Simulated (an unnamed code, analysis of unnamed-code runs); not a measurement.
# SiC (F-43m): C_i (4-fold void), q = −3, part 2 of 3

How does the lattice of SiC (F-43m) respond to C_i (4-fold void) at charge −3, and which states lie at the filling edge? The model is a cell of 54 host atoms with 1 C put in.

unnamed code; plane-wave PAW DFT, PBE; relaxation and single points of a defect supercell at fixed charge in a uniform background.

So far: Set-up; Geometry, PBE.

### 2. Geometry, PBE (continued)

Level of this step: plane-wave PAW DFT, PBE; relaxation of all atoms of a defect supercell at fixed charge in a uniform background; PAW set soft_1 (unnamed code).

The steps of the relaxation (22 of 23):

| step | energy less that of the first step (eV) | largest force component (eV/Å) |
| --- | --- | --- |
| 1 | 0.0000 | 3.2837 |
| 2 | -2.2240 | 2.3268 |
| 3 | -3.2551 | 1.3302 |
| 4 | -3.4718 | 0.4289 |
| 5 | -3.5011 | 0.1327 |
| 6 | -3.5045 | 0.1181 |
| 7 | -3.5136 | 0.2311 |
| 8 | -3.5821 | 1.2538 |
| 9 | -3.8204 | 0.9643 |
| 10 | -3.8484 | 2.2089 |
| 11 | -3.9966 | 0.5025 |
| 13 | -4.0423 | 0.1163 |
| 14 | -4.0495 | 0.2230 |
| 15 | -4.0704 | 0.4285 |
| 16 | -4.1876 | 0.6192 |
| 17 | -4.3882 | 0.4998 |
| 18 | -4.4436 | 0.2288 |
| 19 | -4.4476 | 0.0960 |
| 20 | -4.4493 | 0.0339 |
| 21 | -4.4494 | 0.0226 |
| 22 | -4.4495 | 0.0112 |
| 23 | -4.4495 | 0.0023 |

The atoms that moved most (Å, from the sites as typed, ahead of the random displacement, the mean shift of all atoms taken out):

| atom | dx | dy | dz | length |
| --- | --- | --- | --- | --- |
| C55 | -0.147 | 0.731 | -0.153 | 0.761 |
| Si33 | -0.304 | -0.369 | -0.304 | 0.567 |
| C16 | -0.014 | -0.091 | -0.258 | 0.274 |
| C32 | -0.257 | -0.091 | -0.013 | 0.272 |
| Si3 | -0.087 | 0.248 | 0.064 | 0.271 |
| Si19 | 0.063 | 0.245 | -0.086 | 0.267 |
| C34 | 0.174 | -0.032 | 0.173 | 0.248 |
| Si21 | 0.110 | -0.037 | 0.110 | 0.159 |

The largest force component ends at 0.0023 eV/Å, within the tolerance of 0.01 eV/Å. The energy fell by 4.45 eV, counted from the randomly displaced start.

Neighbours of C55 at the end:

| atom | distance (Å) |
| --- | --- |
| C34 | 1.499 |
| Si33 | 1.766 |
| Si21 | 1.944 |
| Si3 | 2.143 |
| Si19 | 2.152 |
| C16 | 2.441 |
| C32 | 2.446 |
| C4 | 2.583 |
| C20 | 2.587 |

Among the bonds that opened: C34–Si33 1.90 to 2.65 Å.

Among the atoms that came to bonding distance: C34–C55 1.50 Å (from 2.19).

### 3. Single point on the relaxed structure

The relaxed structure is kept and the sampling changed to a 2×2×2 shifted mesh. This run also reports how far each state near the gap is spread, and the spin density at the nuclei.

The sampling is now a 2×2×2 shifted mesh.

File qm3_M1.point/input.yaml:

```yaml
crystal:
  checkpoint: "../qm3_M1.relax_smeared.run"
  host: checkpoint
total_charge: -3
basis:
  ecutwfc: 420
  xc_grid: 2
hamiltonian:
  xc: pbe
  pseudopotentials: { kind: paw, paw: { folder: soft_1 } }
kpoints:
  mp_grid: { grid: [2, 2, 2], shift: [0.5, 0.5, 0.5] }
magnetization:
  spin_polarized: true
  initial_magnetization: 1
  spin_locking: { lock_magnetization: hard }
scf:
  occupations: { method: fermi_dirac, width: 0.01 }
  max_iter: 100
output:
  forces: true
  eigenvalues: true
  charged_corrections:
    epsilon: 7.06
    static_epsilon: 10.43
    defect_position: [0.25, 0.916667, 0.25]
  eigenstates: { localisation: true }
  populations: true
  efg: {}
  band_densities: [{ bands: [v1, v1] }, { bands: [c1, c1] }]
  write_density: true
  write_potential: true
  volumetric_format: npy
checkpoint:
  read: "../qm3_M1.relax_smeared.run"
  write: "../qm3_M1.point.run"
  compress: false
  write_wavefunctions: false
  write_every: 100000
```

Command:

```bash
$ dft run input.yaml --threads 4 --pin off --max-ram 7536MiB --backend cpu --events-out ev --progress --plain --runs-dir out
```

Numbers of over 12 decimals in the logs are rounded to 6 here.

What it wrote:

```text
[...]
crystal.checkpoint: the structure is that of <dir>, a `relax` run, at its step 23: its result, under pbe at a charge of -3 e; 55 atoms read, 0 with a starting moment; crystal.structure_sha256 for this input is
[...]
Crystal: 55 atoms, lattice volume = 566.950 Å³
Basis set: ecut = 420 eV, 11017 PW (Γ), exchange–correlation on 128×128×128 points (8 copies of the dense FFT grid, shifted against one another)
Bands: 167, of which v1, the nominal top of the filled ones, is band 112 counted from 1 (111 counted from 0)
Symmetry: 1 space group operations
[...]
k-points: 4 of 8 (time reversal used)
[...]
Starting moments: Σ|m| = 1 μB on 55 of 55 sites; this step starts from the density that it was given
[...]
iter 1 solved again at ethr=6.36e-4 eV; its pass at ethr=3.10e-3 eV (dr2=1.42e0 eV) is discarded
SCF iter   1: F=—  HF=-24162.898509 eV  |F-HF|=—  |Δ(HF+E_count)|=         —  Δρ=7.65e-3 (↑5.86e-3 ↓7.65e-3)  dr2=1.43e0  dr2_m=4.85e-2  M=1.000 μB ∫|m|=1.061 μB  β_m=0.30  ethr=6.36e-4  ⟨swp⟩=3.5  Hψ=8776  notcnv=0
[...]
spin=Collinear: Resta preconditioning applied to the charge; magnetization (m = ρ↑ − ρ↓) channel mixes plain (no charge-response kernel on spin).
SCF iter   2: F=—  HF=-24162.705879 eV  |F-HF|=—  |Δ(HF+E_count)|=   1.93e-1  Δρ=3.78e-3 (↑3.78e-3 ↓3.45e-3)  dr2=3.52e-1  dr2_m=1.24e-2  M=1.000 μB ∫|m|=1.038 μB  β_m=0.42  ethr=6.36e-4  ⟨swp⟩=2.2  Hψ=1635  notcnv=0
[...]
SCF iter  12: F=-24162.655530 eV  HF=-24162.655530 eV  |F-HF|=4.00e-11  |Δ(HF+E_count)|=   1.03e-9  Δρ=2.06e-7 (↑1.63e-7 ↓2.06e-7)  dr2=3.61e-10  dr2_m=1.36e-10  M=1.000 μB ∫|m|=1.033 μB  ethr=7.92e-12  ⟨swp⟩=8.4  Hψ=6820  notcnv=0
SCF 1 converged in 12 iterations: F = -24162.655530 eV  dr2 = 3.61e-10
[...]
SCF converged after 12 iterations
Stability checked in part: among states of this total moment the steps that led to this state did not find it unstable. No probe was made; neither looks for a lower state of another moment (fixed_total_moment; see scf.lower_state_search)
Magnetization: 1.0000 μB (112.0000 up, 111.0000 down)
Absolute magnetization: 1.0349 μB (∫|ρ↑−ρ↓|, with the PAW one-centre terms)
[...]
Per-site moments (μB) at R_I (Å): [(0.0012251, 0.781662), (-5.364783219814774e-6, 0.782254), (0.00407353, 0.784291), [... 52 left out ...]
Free energy (F): -24162.655530 eV
[...]
Internal energy: -24162.654390 eV  (E = F + TS)
E sigma→0 (E₀):  -24162.654960 eV
Entropy (-TS):   -0.001140 eV (-0.021 meV/atom)
Fermi energy:    11.476855 (↑ 11.672823, ↓ 11.476364) eV
[...]
--- Forces (eV/Å), atoms counted from 1 ---
  atom   1  Si    -0.09845934     0.09258377    -0.09908427
  atom   2  C      0.01319252    -0.18064246     0.01273167
  atom   3  Si     0.20307970    -0.65341456     0.00466213
  atom   4  C     -0.12536522     0.11255333    -0.01186041
  [... 11 atoms left out ...]
  atom  16  C     -0.13765304    -0.01708680     0.43590773
  [... 2 atoms left out ...]
  atom  19  Si    -0.00328846    -0.66594575     0.20924877
  atom  20  C     -0.01258190     0.11813602    -0.13483420
  atom  21  Si     0.38997863    -0.03647313     0.38025295
  [... 11 atoms left out ...]
  atom  33  Si     0.44218371     0.50562207     0.43731885
  atom  34  C      0.03173721     0.30942380     0.04508159
  [... 20 atoms left out ...]
  atom  55  C     -0.47313095     0.28165571    -0.46582445
  max |Σ_I F_I| component: 1.30e-6 eV/Å
--- PAW observables at the nuclei: V_zz in 10²¹ V/m², potentials from the cell's mean, atoms counted from 1 ---
  [... 2 lines on atoms farther from the defect left out ...]
  atom   2  C  V_zz =    -0.434586   η = 0.1879   by run symmetry: allowed
            electrostatic potential = -418.607789 V   contact ρ = 867.954047 e/Å³   contact ρ_s (e/Å³): all electrons +0.021133, valence +0.020077
  atom   3  Si V_zz =    +2.555683   η = 0.8472   by run symmetry: allowed
[...]
atom   4  C  V_zz =    +0.633583   η = 0.6033   by run symmetry: allowed
[...]
atom  16  C  V_zz =    +1.380162   η = 0.6327   by run symmetry: allowed
[...]
atom  19  Si V_zz =    +2.592292   η = 0.8104   by run symmetry: allowed
[...]
atom  20  C  V_zz =    +0.622332   η = 0.5722   by run symmetry: allowed
[...]
atom  21  Si V_zz =    -1.299673   η = 0.0798   by run symmetry: allowed
[...]
atom  33  Si V_zz =    -4.663571   η = 0.3318   by run symmetry: allowed
[...]
atom  34  C  V_zz =    +1.702310   η = 0.9075   by run symmetry: allowed
[...]
atom  55  C  V_zz =    -2.085795   η = 0.7160   by run symmetry: allowed
[...]
--- Charged-cell corrections in eV (Makov–Payne, q = -3.000 e, ε = 7.060 of the electrons, 10.430 with the ions) ---
[...]
E_corr1          = +3.202956  (monopole, q²α_M/2εL)
  F Makov-Payne    = n/a  (the rows are of the electrons' constant alone; dft place-levels tells what screens the charge)
[...]
--- Band table (eV; the first three rows and the last of 8) ---
[...]
[... further k-points left out ...]
--- Löwdin populations: 55 sites ---
  site symbol       q [e]    m [muB]
     0     Si      3.0536     0.0059
     1      C      4.9495     0.0016
     2     Si      3.0292     0.0063
     3      C      4.9552     0.0191
  [... 11 atoms left out ...]
    15      C      4.9545     0.0585
  [... 2 atoms left out ...]
    18     Si      3.0293     0.0065
    19      C      4.9548     0.0200
    20     Si      2.9453     0.0050
  [... 11 atoms left out ...]
    32     Si      3.0802     0.0481
    33      C      4.7243     0.0119
  [... 20 atoms left out ...]
    54      C      4.7382     0.3118
  spilling = 0.011339 (of n_electrons = 223.000000)
--- Band densities, each state counted as filled ---
  window                                       electrons  max residual (eV)  cut levels
  bands: [v1, v1]                    1.000000 + 1.000000             1.6e-4           0
  bands: [c1, c1]                    1.000000 + 1.000000             4.9e-4           0
```

The job ended after 88 s (4 threads of Arm Neoverse V1, shared host; peak memory 2.2 GiB; 5.5 min of CPU time).

The column dr2 measures how far the density is from self-consistency, as an energy; F and HF (Harris–Foulkes) agree once it is small.

Under PBE at a 2×2×2 shifted mesh the largest force component on this structure is 0.92 eV/Å, so it isn't at rest in these settings.

From eigenstates.tsv, first k-point; energies on the run's zero. The participation number counts the atoms that a state is spread over, of 55; bands count from 0.

| spin | band | energy (eV) | occupation | participation | largest share on | share |
| --- | --- | --- | --- | --- | --- | --- |
| down | 105 | 8.841 | 1.00 | 36.2 | C22 | 0.05 |
| down | 106 | 8.902 | 1.00 | 32.8 | C40 | 0.06 |
| down | 107 | 9.270 | 1.00 | 36.5 | C40 | 0.05 |
| down | 108 | 9.447 | 1.00 | 19.5 | C40 | 0.13 |
| down | 109 | 10.172 | 1.00 | 11.4 | C55 | 0.20 |
| down | 110 | 11.389 | 1.00 | 8.8 | C55 | 0.31 |
| down | 111 | 11.538 | 0.00 | 28.7 | Si33 | 0.12 |
| down | 112 | 11.989 | 0.00 | 46.1 | C55 | 0.05 |
| down | 113 | 12.022 | 0.00 | 47.3 | Si29 | 0.03 |
| down | 114 | 12.293 | 0.00 | 48.1 | Si1 | 0.04 |
| down | 115 | 12.666 | 0.00 | 46.8 | Si11 | 0.03 |
| up | 106 | 8.890 | 1.00 | 32.8 | C40 | 0.06 |
| up | 107 | 9.257 | 1.00 | 36.8 | C40 | 0.05 |
| up | 108 | 9.433 | 1.00 | 19.4 | C40 | 0.13 |
| up | 109 | 10.082 | 1.00 | 11.6 | C55 | 0.19 |
| up | 110 | 11.040 | 1.00 | 7.2 | C55 | 0.35 |
| up | 111 | 11.402 | 1.00 | 25.4 | Si33 | 0.13 |
| up | 112 | 11.923 | 0.00 | 48.8 | Si13 | 0.04 |
| up | 113 | 11.983 | 0.00 | 47.3 | Si29 | 0.03 |
| up | 114 | 12.235 | 0.00 | 48.1 | Si1 | 0.04 |
| up | 115 | 12.608 | 0.00 | 47.3 | Si11 | 0.03 |
| up | 116 | 12.664 | 0.00 | 43.5 | Si35 | 0.04 |

Under PBE at the first k-point of a 2×2×2 shifted mesh, the highest filled state is spin up, spread over 25 of 55 atoms, and the lowest empty one, 0.14 eV above it, is spin down, spread over 29 of 55 atoms.

Valence electrons by atom (Löwdin), nearest atoms first, with the excess over far atoms of the same element, which can also hold differences between inequivalent host sites (the log counts sites from 0):

| atom | distance from the centre (Å) | electrons | excess |
| --- | --- | --- | --- |
| C55 | 0.76 | 4.738 | -0.217 |
| Si3 | 1.67 | 3.029 | -0.027 |
| Si19 | 1.67 | 3.029 | -0.027 |
| Si21 | 2.01 | 2.945 | -0.111 |
| C2 | 2.10 | 4.949 | -0.005 |
| Si33 | 2.11 | 3.080 | 0.024 |
| C34 | 2.17 | 4.724 | -0.231 |
| C4 | 2.32 | 4.955 | 0.000 |

The largest moments in the atoms' spheres: C55 0.12, C32 0.04, C16 0.04, C20 0.01, C4 0.01, Si33 0.01 μB.

Isotropic hyperfine couplings from the contact spin densities (Fermi contact term with core polarisation, no dipolar part), the largest:

| atom | isotope | distance from the centre (Å) | contact spin density (e/Å³) | A (MHz) |
| --- | --- | --- | --- | --- |
| Si33 | 29Si | 2.11 | 0.406 | -53.4 |
| C55 | 13C | 0.76 | 0.304 | 50.6 |
| C16 | 13C | 2.45 | 0.250 | 41.7 |
| C32 | 13C | 2.45 | 0.248 | 41.3 |
| Si35 | 29Si | 3.55 | 0.230 | -30.3 |
| Si51 | 29Si | 3.55 | 0.223 | -29.4 |
| Si31 | 29Si | 3.73 | 0.166 | -21.8 |
| Si15 | 29Si | 3.73 | 0.165 | -21.7 |
| C36 | 13C | 4.84 | 0.101 | 16.8 |
| C52 | 13C | 4.84 | 0.100 | 16.7 |

Spin density in the bc plane at fractional x = 0.250, through the centre, with atoms of Si and C within 0.45 Å of it.

Ten even steps from '_' (0.00 e/Å³) to '@' (0.22 e/Å³), each cell a mean:
```
____________________________________________________
____________________________________________________
____________________________________________________
____________________________________________________
____________________________________________________
____________________________________________________
____________________________________________________
____________________________________________________
____________________________________________________
____________________________________________________
____________________________________________________
____________________________________________________
____________________________________________________
________________________________________..::..______
________________________________________--**++::____
____________________________..__________::##@@==..__
__________________________........________::==::____
____________________________........________________
______________________________......________________
____________________________________________________
____________________________________________________
____________________________________________________
____________________________________________________
____________________________________________________
```
Columns run along b (9.3 Å), rows up along c (9.3 Å). Atoms in or near the plane, at fractional coordinates: Si at (0.65, 0.31), C at (0.84, 0.31).

Valence density in the bc plane at fractional x = 0.250, through the centre, with atoms of Si and C within 0.45 Å of it. It is the smooth field of the valence electrons, not physical close to the nuclei.

Ten even steps from '0' (0.1 e/Å³) to '9' (1.5 e/Å³), each cell a mean:
```
12110000122210001122100000
00000000011110000011100000
00000000000000000000000000
00000000000000000000000000
10000001110000001100000011
21100011221100011211000012
32210011232100012222100012
23210001232210001222100001
12210000122110000122110000
01110000011100000011110000
00000000000000000000100000
00000000000000000000000000
11000001110000000000010001
22100011221100111111222111
22210001222111111223455322
22210001222211111123699742
12211000122211111112479952
11110000011110011111235652
10000000000000001111112232
10000000000000000111000111
11000000100000001110000112
22100011221100011211000112
33200001232100012222100012
33210001233210001232100001
```
Columns run along b (9.3 Å), rows up along c (9.3 Å). Atoms in or near the plane, at fractional coordinates: Si at (0.65, 0.31), C at (0.84, 0.31).

Electrostatic potential energy in the bc plane at fractional x = 0.250, through the centre, with atoms of Si and C within 0.45 Å of it. With pseudopotentials it is smooth inside the atoms' cores, unlike the true potential.

Values in eV, 13 rows by 16 columns, each cell a mean:
```
  8   7  11  12  10   3  -4   3  10  10   4  -6   1   9  12  11
 12  12  12  12  11  11  10  10  11  11  11  10  10  11  11  11
  5  11  12  11   6   4   9  12  12   9   5   8  11  12  10   5
-17  -3  10  11   2 -16  -8   8  12   7 -10 -15   2  11  10  -3
 -7  -8   6  11   8  -3  -9   4  11  10   1 -14  -7   8  11   7
 10   9  10  11  11  10   9   9  11  12  11   8   7  10  11  11
  9  11  12  12   9   8  11  12  11  10  11  12  12  12  11   9
-11   0  10  11   3 -11  -4   8   8  -2  -6   6   8   5   9   1
-14 -16   4  11   7 -11 -19  -1   8  -7 -21 -17   0 -18  -9   4
  7   2   6  10  11   8   2   4   9   7  -8 -15   0   3  -2   9
 10  11  12  11  10  11  11  11  11  11   9   7   8  10   9   8
 -6   7  12  11   5  -1   6  11  11   7   0   4  10  12   7  -6
-13  -1  10  11   5 -15 -14   5  11   6 -12 -17   2  11  10   0
```
Columns run along b (9.3 Å; values clipped at the 3rd and 97th percentile), rows up along c (9.3 Å). Atoms in or near the plane, at fractional coordinates: Si at (0.65, 0.31), C at (0.84, 0.31).

[end of part 2 of 3]

[Logs are printed without paths, hosts, clocks, repeated set-up lines and the standing remarks that a program may print on its own settings, such as how far it seeks lower states.]

[Hosts, paths, dates, database ids (printed as entryN), source tags and the programs' standing remarks are cut or masked in the printed files.]

[A defect's name tells the site on which it was built; relaxed atoms can leave that site.]

[For some hosts the program warned that the k-mesh of the response run may be too coarse for force constants and the static dielectric constant; such warnings are not shown here.]
